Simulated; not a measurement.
# Collinear magnetic orders of CoO in P3m1, not its usual structure, part 2 of 2

Does CoO in P3m1, not its usual structure prefer parallel or opposed moments?

Plane-wave spin-polarised DFT; first run at LDA with U = 2.8 eV on Co d; each input names its own settings.

So far, largest site moment (μB): step 2 (order 1, typed as ferro ++) 2.39; step 3 (order 2, typed as antiferro q=(0,1/2,0) +−+−) 2.27; step 4 (start 3: antiferro +−) 2.30.

In doubt: couplings from runs with rigid moments are approximate, which bears on exchange couplings and what follows from them.

### Step 5. Order 4, typed as antiferro q=(0,1/2,0) +−−+

Level of this step: LDA with U = 2.8 eV on Co d; plane-wave spin-polarised DFT, collinear, default PAW files, self-consistent single point.

A self-consistent run from these starting moments shows which magnetic state they lead to.

To compare like with like, the orbital state of the lowest run so far is carried over.

The cell is doubled to 8 atoms to hold this order.

input.yaml reads:

```yaml
crystal:
  lattice:
    - [3.1976457435, 0.0, 0.0]
    - [-3.1976457436, 5.5384848924, 0.0]
    - [0.0, 0.0, 5.22870971]
  atoms:
    - { symbol: Co, position: [0.0, 0.0, 0.00347414], spin: 3.0 }
    - { symbol: Co, position: [0.0, 0.5, 0.00347414], spin: -3.0 }
    - { symbol: Co, position: [0.33333333, 0.333333335, 0.50336241], spin: -3.0 }
    - { symbol: Co, position: [0.33333333, 0.833333335, 0.50336241], spin: 3.0 }
    - { symbol: O, position: [0.0, 0.0, 0.37160885] }
    - { symbol: O, position: [0.0, 0.5, 0.37160885] }
    - { symbol: O, position: [0.33333333, 0.333333335, 0.8715556] }
    - { symbol: O, position: [0.33333333, 0.833333335, 0.8715556] }
magnetization:
  spin_polarized: true
kpoints:
  mp_grid: { grid: [8, 4, 6] }
hamiltonian:
  xc: lda
  hubbard:
    occupation_matrices:
      a0_more:
        matrix:
          - [0.9842, 0.0, 0.0011, -0.0007, 0.0]
          - [0.0, 0.9883, 0.0, 0.0, 0.0022]
          - [0.0011, 0.0, 0.9886, 0.0065, 0.0]
          - [-0.0007, 0.0, 0.0065, 0.986, 0.0]
          - [0.0, 0.0022, 0.0, 0.0, 0.9872]
      a0_less:
        matrix:
          - [0.1645, 0.0, 0.0201, 0.0166, 0.0]
          - [0.0, 0.6986, 0.0, 0.0, 0.3971]
          - [0.0201, 0.0, 0.6828, 0.392, 0.0]
          - [0.0166, 0.0, 0.392, 0.4574, 0.0]
          - [0.0, 0.3971, 0.0, 0.0, 0.4493]
      a1_more:
        matrix:
          - [0.9842, 0.0, -0.0011, -0.0007, 0.0]
          - [0.0, 0.9883, 0.0, 0.0, -0.0022]
          - [-0.0011, 0.0, 0.9886, -0.0065, 0.0]
          - [-0.0007, 0.0, -0.0065, 0.986, 0.0]
          - [0.0, -0.0022, 0.0, 0.0, 0.9872]
      a1_less:
        matrix:
          - [0.1645, 0.0, -0.0201, 0.0166, 0.0]
          - [0.0, 0.699, 0.0, 0.0, -0.397]
          - [-0.0201, 0.0, 0.6831, -0.392, 0.0]
          - [0.0166, 0.0, -0.392, 0.4571, 0.0]
          - [0.0, -0.397, 0.0, 0.0, 0.449]
    sites:
      - { site: 0, l: d, u_eff: 2.8, starting_ns: [{ spin: up, occupation_matrix: a0_more }, { spin: down, occupation_matrix: a0_less }] }
      - { site: 1, l: d, u_eff: 2.8, starting_ns: [{ spin: up, occupation_matrix: a0_less }, { spin: down, occupation_matrix: a0_more }] }
      - { site: 2, l: d, u_eff: 2.8, starting_ns: [{ spin: up, occupation_matrix: a1_less }, { spin: down, occupation_matrix: a1_more }] }
      - { site: 3, l: d, u_eff: 2.8, starting_ns: [{ spin: up, occupation_matrix: a1_more }, { spin: down, occupation_matrix: a1_less }] }
scf:
  occupations: { method: fermi_dirac, width: 0.05 }
  lower_state_search: "off"
checkpoint:
  write: ground.run
  compress: false
  write_wavefunctions: false
  write_every: 100000
```

Command:

```
$ dft run input.yaml --threads 2 --pin off --max-ram 5120MiB --backend cpu --events-out ev --progress --plain --runs-dir out
```

Numbers of over 12 decimals in the logs are rounded to 6 here.

The program printed:

```text
[...]
Crystal: 8 atoms, lattice volume = 92.601 Å³
Basis set: ecut = 420 eV, 1833 PW (Γ)
Bands: 63, of which v1, the nominal top of the filled ones, is band 46 counted from 1 (45 counted from 0)
Symmetry: 2 space group operations
[...]
k-points: 66 of 192 (time reversal used)
[...]
Starting moments: Σ|m| = 12 μB on 4 of 8 sites
[...]
Free energy (F): -22462.070666 eV
[...]
Internal energy: -22462.070653 eV  (E = F + TS)
E sigma→0 (E₀):  -22462.070659 eV
Entropy (-TS):   -0.000012 eV (-0.002 meV/atom)
Fermi energy:    10.527474 eV
[...]
--- Specified on-site occupations, and those of the state reported ---
  electrons in the specified blocks: 29.5478 specified, 29.5331 found
[...]
Occupation matrices written to <dir>
[key lines of the parts left out:]
SCF converged after 18 iterations
Magnetization: -0.0000 μB (46.0000 up, 46.0000 down)
```

The job ended after 70 s (2 threads of Arm Neoverse V1, shared host; peak memory 0.83 GiB).

The run ends antiferromagnetic, with moments up to 2.29 μB, 46.6 meV an atom below the first run in free energy.

### Step 6. Start 5: antiferro q=(0,1/2,1/2) +−+−

The shells start from the occupation matrices of the lowest run so far, in the hope that the orders share one orbital state.

The cell is doubled to 8 atoms to hold this order.

This run holds the same structure in another cell (c 5.229 → 6.129 Å, α 90.0 → 58.6°, β 90.0 → 105.1°).

Edit input.yaml of step 5 so:

```diff
@@ -4,12 +4,12 @@
     - [-3.1976457436, 5.5384848924, 0.0]
-    - [0.0, 0.0, 5.22870971]
+    - [-1.5988228718, 2.7692424462, 5.22870971]
   atoms:
-    - { symbol: Co, position: [0.0, 0.0, 0.00347414], spin: 3.0 }
-    - { symbol: Co, position: [0.0, 0.5, 0.00347414], spin: -3.0 }
-    - { symbol: Co, position: [0.33333333, 0.333333335, 0.50336241], spin: -3.0 }
-    - { symbol: Co, position: [0.33333333, 0.833333335, 0.50336241], spin: 3.0 }
-    - { symbol: O, position: [0.0, 0.0, 0.37160885] }
-    - { symbol: O, position: [0.0, 0.5, 0.37160885] }
-    - { symbol: O, position: [0.33333333, 0.333333335, 0.8715556] }
-    - { symbol: O, position: [0.33333333, 0.833333335, 0.8715556] }
+    - { symbol: Co, position: [0.0, 0.99826293, 0.00347414], spin: 3.0 }
+    - { symbol: Co, position: [0.0, 0.49826293, 0.00347414], spin: -3.0 }
+    - { symbol: Co, position: [0.33333333, 0.08165213, 0.50336241], spin: 3.0 }
+    - { symbol: Co, position: [0.33333333, 0.58165213, 0.50336241], spin: -3.0 }
+    - { symbol: O, position: [0.0, 0.814195575, 0.37160885] }
+    - { symbol: O, position: [0.0, 0.314195575, 0.37160885] }
+    - { symbol: O, position: [0.33333333, 0.897555535, 0.8715556] }
+    - { symbol: O, position: [0.33333333, 0.397555535, 0.8715556] }
 magnetization:
@@ -17,3 +17,3 @@
 kpoints:
-  mp_grid: { grid: [8, 4, 6] }
+  mp_grid: { grid: [10, 5, 10] }
 hamiltonian:
@@ -53,4 +53,4 @@
       - { site: 1, l: d, u_eff: 2.8, starting_ns: [{ spin: up, occupation_matrix: a0_less }, { spin: down, occupation_matrix: a0_more }] }
-      - { site: 2, l: d, u_eff: 2.8, starting_ns: [{ spin: up, occupation_matrix: a1_less }, { spin: down, occupation_matrix: a1_more }] }
-      - { site: 3, l: d, u_eff: 2.8, starting_ns: [{ spin: up, occupation_matrix: a1_more }, { spin: down, occupation_matrix: a1_less }] }
+      - { site: 2, l: d, u_eff: 2.8, starting_ns: [{ spin: up, occupation_matrix: a1_more }, { spin: down, occupation_matrix: a1_less }] }
+      - { site: 3, l: d, u_eff: 2.8, starting_ns: [{ spin: up, occupation_matrix: a1_less }, { spin: down, occupation_matrix: a1_more }] }
 scf:
```

The program printed:

```text
[...]
Crystal: 8 atoms, lattice volume = 92.601 Å³
Basis set: ecut = 420 eV, 1817 PW (Γ)
Bands: 63, of which v1, the nominal top of the filled ones, is band 46 counted from 1 (45 counted from 0)
Symmetry: 2 space group operations
[...]
k-points: 141 of 500 (time reversal used)
[...]
Starting moments: Σ|m| = 12 μB on 4 of 8 sites
[...]
Free energy (F): -22462.086548 eV
[...]
Internal energy: -22462.086541 eV  (E = F + TS)
E sigma→0 (E₀):  -22462.086544 eV
Entropy (-TS):   -0.000007 eV (-0.001 meV/atom)
Fermi energy:    10.548682 eV
[...]
--- Specified on-site occupations, and those of the state reported ---
  electrons in the specified blocks: 29.5478 specified, 29.5352 found
[...]
Occupation matrices written to <dir>
[key lines of the parts left out:]
SCF converged after 18 iterations
Magnetization: -0.0000 μB (46.0000 up, 46.0000 down)
```

Run time: 2.7 min. Hardware: 2 threads; peak memory 1.5 GiB.

The run ends antiferromagnetic, with moments up to 2.28 μB, 48.6 meV an atom below the first run in free energy.

### Step 7. Start 6: antiferro q=(0,0,1/2) +−+−

The shells start from the occupation matrices of the lowest run so far, in the hope that the orders share one orbital state.

This order needs a doubled cell of 8 atoms.

This run holds the same structure in another cell (b 6.395 → 3.198 Å, c 6.129 → 10.457 Å, α 58.6 → 90.0°, β 105.1 → 90.0°).

input.yaml, the sections that differ from step 6:

```yaml
crystal:
  lattice:
    - [3.1976457435, 0.0, 0.0]
    - [-1.5988228718, 2.7692424462, 0.0]
    - [0.0, 0.0, 10.45741942]
  atoms:
    - { symbol: Co, position: [0.0, 0.0, 0.00173707], spin: 3.0 }
    - { symbol: Co, position: [0.0, 0.0, 0.50173707], spin: -3.0 }
    - { symbol: Co, position: [0.33333333, 0.66666667, 0.251681205], spin: 3.0 }
    - { symbol: Co, position: [0.33333333, 0.66666667, 0.751681205], spin: -3.0 }
    - { symbol: O, position: [0.0, 0.0, 0.185804425] }
    - { symbol: O, position: [0.0, 0.0, 0.685804425] }
    - { symbol: O, position: [0.33333333, 0.66666667, 0.4357778] }
    - { symbol: O, position: [0.33333333, 0.66666667, 0.9357778] }
kpoints:
  mp_grid: { grid: [8, 8, 3] }
# magnetization, hamiltonian, scf, checkpoint: as in step 6
```

The program printed:

```text
[...]
Crystal: 8 atoms, lattice volume = 92.601 Å³
Basis set: ecut = 420 eV, 1823 PW (Γ)
Bands: 63, of which v1, the nominal top of the filled ones, is band 46 counted from 1 (45 counted from 0)
Symmetry: 2 space group operations
k-points: 57 of 192 (time reversal used)
[...]
Starting moments: Σ|m| = 12 μB on 4 of 8 sites
[...]
Free energy (F): -22461.840166 eV
[...]
Internal energy: -22461.840150 eV  (E = F + TS)
E sigma→0 (E₀):  -22461.840158 eV
Entropy (-TS):   -0.000016 eV (-0.002 meV/atom)
Fermi energy:    10.529127 eV
[...]
--- Specified on-site occupations, and those of the state reported ---
  electrons in the specified blocks: 29.5478 specified, 29.4894 found
[...]
Occupation matrices written to <dir>
[key lines of the parts left out:]
SCF converged after 19 iterations
Magnetization: 0.0000 μB (46.0000 up, 46.0000 down)
```

The job ended after 35 s (2 threads; peak memory 0.69 GiB; 69 s of CPU time).

The run ends antiferromagnetic, with moments up to 2.34 μB, 17.8 meV an atom below the first run in free energy.

### Step 8. Run 7 (ferro ++)

An open shell under U can end in several orbital states, so this order is run again from the occupation matrices of the lowest run so far.

input.yaml reads:

```yaml
crystal:
  lattice:
    - [3.1976457435, 0.0, 0.0]
    - [-1.5988228718, 2.7692424462, 0.0]
    - [0.0, 0.0, 5.22870971]
  atoms:
    - { symbol: Co, position: [0.0, 0.0, 0.00347414], spin: 3.0 }
    - { symbol: Co, position: [0.33333333, 0.66666667, 0.50336241], spin: 3.0 }
    - { symbol: O, position: [0.0, 0.0, 0.37160885] }
    - { symbol: O, position: [0.33333333, 0.66666667, 0.8715556] }
magnetization:
  spin_polarized: true
kpoints:
  mp_grid: { grid: [8, 8, 6] }
hamiltonian:
  xc: lda
  hubbard:
    occupation_matrices:
      a0_more:
        matrix:
          - [0.9842, 0.0, 0.0011, -0.0007, 0.0]
          - [0.0, 0.9883, 0.0, 0.0, 0.0022]
          - [0.0011, 0.0, 0.9886, 0.0065, 0.0]
          - [-0.0007, 0.0, 0.0065, 0.986, 0.0]
          - [0.0, 0.0022, 0.0, 0.0, 0.9872]
      a0_less:
        matrix:
          - [0.1645, 0.0, 0.0201, 0.0166, 0.0]
          - [0.0, 0.6986, 0.0, 0.0, 0.3971]
          - [0.0201, 0.0, 0.6828, 0.392, 0.0]
          - [0.0166, 0.0, 0.392, 0.4574, 0.0]
          - [0.0, 0.3971, 0.0, 0.0, 0.4493]
      a1_more:
        matrix:
          - [0.9842, 0.0, -0.0011, -0.0007, 0.0]
          - [0.0, 0.9883, 0.0, 0.0, -0.0022]
          - [-0.0011, 0.0, 0.9886, -0.0065, 0.0]
          - [-0.0007, 0.0, -0.0065, 0.986, 0.0]
          - [0.0, -0.0022, 0.0, 0.0, 0.9872]
      a1_less:
        matrix:
          - [0.1645, 0.0, -0.0201, 0.0166, 0.0]
          - [0.0, 0.699, 0.0, 0.0, -0.397]
          - [-0.0201, 0.0, 0.6831, -0.392, 0.0]
          - [0.0166, 0.0, -0.392, 0.4571, 0.0]
          - [0.0, -0.397, 0.0, 0.0, 0.449]
    sites:
      - { site: 0, l: d, u_eff: 2.8, starting_ns: [{ spin: up, occupation_matrix: a0_more }, { spin: down, occupation_matrix: a0_less }] }
      - { site: 1, l: d, u_eff: 2.8, starting_ns: [{ spin: up, occupation_matrix: a1_more }, { spin: down, occupation_matrix: a1_less }] }
scf:
  occupations: { method: fermi_dirac, width: 0.05 }
  lower_state_search: "off"
checkpoint:
  write: ground.run
  compress: false
  write_wavefunctions: false
  write_every: 100000
```

The program printed:

```text
[...]
Crystal: 4 atoms, lattice volume = 46.301 Å³
Basis set: ecut = 420 eV, 917 PW (Γ)
Bands: 32, of which v1, the nominal top of the filled ones, is band 23 counted from 1 (22 counted from 0)
Symmetry: 2 space group operations
k-points: 114 of 384 (time reversal used)
[...]
Starting moments: Σ|m| = 6 μB on 2 of 4 sites
[...]
Free energy (F): -11230.848779 eV
[...]
Internal energy: -11230.848704 eV  (E = F + TS)
E sigma→0 (E₀):  -11230.848741 eV
Entropy (-TS):   -0.000075 eV (-0.019 meV/atom)
Fermi energy:    10.469772 eV
[...]
--- Specified on-site occupations, and those of the state reported ---
  electrons in the specified blocks: 14.7739 specified, 14.7217 found
[...]
Occupation matrices written to <dir>
[key lines of the parts left out:]
SCF converged after 16 iterations
Magnetization: 6.0000 μB (26.0000 up, 20.0000 down)
```

Wall time 25 s (2 threads); peak memory 0.51 GiB.

The run ends ferromagnetic, with moments up to 2.39 μB.

It ends on the same state as the earlier run of this order.

### Step 9. Ranking

Lowest of the starts tried; no proof of the ground state. Ranking, by row:

```csv
typed order,final state,order kept,energy over the lowest (meV an atom),energy (meV a magnetic atom),largest moment (μB),net moment (μB a cell),atoms
"antiferro q=(0,1/2,0) +-+-",antiferromagnetic,yes,0,0,2.268,0,8
"antiferro q=(0,1/2,1/2) +-+-",antiferromagnetic,yes,5.403,10.81,2.285,0,8
"antiferro q=(0,1/2,0) +--+",antiferromagnetic,yes,7.388,14.78,2.293,0,8
antiferro +-,antiferromagnetic,yes,18.05,36.1,2.296,0,4
"antiferro q=(0,0,1/2) +-+-",antiferromagnetic,yes,36.2,72.4,2.344,0,8
ferro ++,ferromagnetic,yes,54.03,108.1,2.385,6,4
```

### Step 10. Against a Heisenberg model

Couplings from a run on the lowest state (rigid moments), the nearest shells, then any above a tenth of the largest J:

```csv
pair,distance (Å),mean J (meV),range within the shell (meV)
Co–Co,3.20,-7.10,4.8
Co–Co,4.52,-0.366,0.19
Co–Co,5.23,0.244,0
Co–Co,5.54,-0.0578,0.32
Co–Co,6.13,0.0378,0.011
Co–Co,6.40,0.118,0.056
Co–Co,7.15,-0.00392,0.040
Co–Co,7.62,-0.00282,0.023
```

With E = −Σ J e·e over ordered pairs, summed pair by pair out to 8.06 Å, the orders cost (meV a magnetic atom):

```
                 typed order  self-consistent  from the couplings
  antiferro q=(0,1/2,0) +-+-              0.0                 0.0
antiferro q=(0,1/2,1/2) +-+-             10.8                15.7
  antiferro q=(0,1/2,0) +--+             14.8                29.9
                antiferro +-             36.1                34.9
  antiferro q=(0,0,1/2) +-+-             72.4                75.9
                    ferro ++            108.1               113.3
```

### Step 11. What came out

```json
{"lowest state found": "antiferromagnetic (typed antiferro q=(0,1/2,0) +−+−)", "largest site moment in that state": "2.27 μB", "net moment a cell in that state": "0 μB", "next state": "antiferromagnetic, 10.8 meV a magnetic atom higher"}
```

**Reading.** Of the runs that finished, the antiferromagnetic state from the start «antiferro q=(0,1/2,0) +−+−» lies lowest, with moments up to 2.27 μB, 11 meV a magnetic atom below the next, another antiferromagnetic state. The moments on Co change by no more than 5 % between the orders, so they keep their size. A coupling run on the lowest state with moments reads a negative rotation (-12 meV a cell at q = (-0.50, 0.40, 0.00) of its cell, a point of a coarse mesh), so another order, collinear or not, may lie lower; for orders in the ranking the self-consistent energies outweigh this reading. The couplings rank the orders as the self-consistent runs do; the largest miss is 15.2 meV, on an order at 14.8 meV.

What this leaves open: The k meshes of the cells are not all equivalent, which blurs small differences. Only 6 distinct end states were reached, which is no proof of the ground state: further patterns and wavevectors are not in the ranking. The cell is a computed entry of a database, at its computed volume; whether it is the phase that this substance takes at low temperature was not checked, so the results belong to this structure alone. The program's own search for lower states was off in the run that this rests on.

[Logs and program files are shortened in this print: banners, set-up blocks, solver, clock and traceback lines can be left out without a mark of their own.]

[Logs are printed without paths, hosts, clocks, repeated set-up lines and the standing remarks that a program may print on its own settings, such as how far it seeks lower states.]

[Hosts, paths, dates, database ids (printed as entryN), source tags and the programs' standing remarks are cut or masked in the printed files.]

[Where a cell is said to come from a database of computed structures, the database is the Materials Project.]
